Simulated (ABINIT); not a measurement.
Planning a run of ABINIT 10.8.3 on ZrSe2 (P-3m1). The input:

```
acell 3*1.0 Angstrom
rprim 
  3.766000190149 -0.000000044124 0.000000000000
  -1.883000056862 3.261451857388 0.000000000000
  0.000000000000 0.000000000000 6.150000000000
ntypat 2
znucl 40 34
natom 3
typat 1 2 2
xred 
  -0.000000000000 -0.000000000000 0.000000000000
  0.666666666667 0.333333333333 0.741954180108
  0.333333333333 0.666666666667 0.258045819892
pp_dirpath "pseudos"
pseudos "Zr.upf, Se.upf"
ecut 48
ngkpt 3 3 2
nshiftk 1
shiftk 0 0 0
kptopt 1
chksymbreak 0
iscf -2
irdden 1
istwfk *1
nband 111
nbdbuf 10
tolwfr 1e-09
nstep 60
prtvol 0
indata_prefix "in"
outdata_prefix "out"
tmpdata_prefix "tmp"
```

```sh
OMP_NUM_THREADS=1 mpirun -n 6 abinit run.abi > log
```

**Question.** Estimate wall time and host memory on 6 MPI ranks of AMD EPYC 9R45, shared host.

It took 20 s; on shared hardware allow 10 s to 41 s. Peak host memory was 0.64 GiB.

[Paths, hosts, dates, memory and timing lines, banners, echoed tables and standing remarks are left out of the program output.]

[Logs are printed without paths, hosts, clocks, repeated set-up lines and the standing remarks that a program may print on its own settings, such as how far it seeks lower states.]

[Runs of the session that timed out or met a known fault of the program may be left out.]

[Hosts, paths, dates, database ids (printed as entryN), source tags and the programs' standing remarks are cut or masked in the printed files.]

[G0W0 gaps are taken among the corrected bands and points alone; a level outside them can change the order at an edge.]

[Where the unnamed code stands beside ABINIT at settings called matched, ABINIT's density can come from a denser mesh and the files from another edition; pairs whose starting gaps differed by over 0.03 eV were left out, so agreement reads better than it is.]
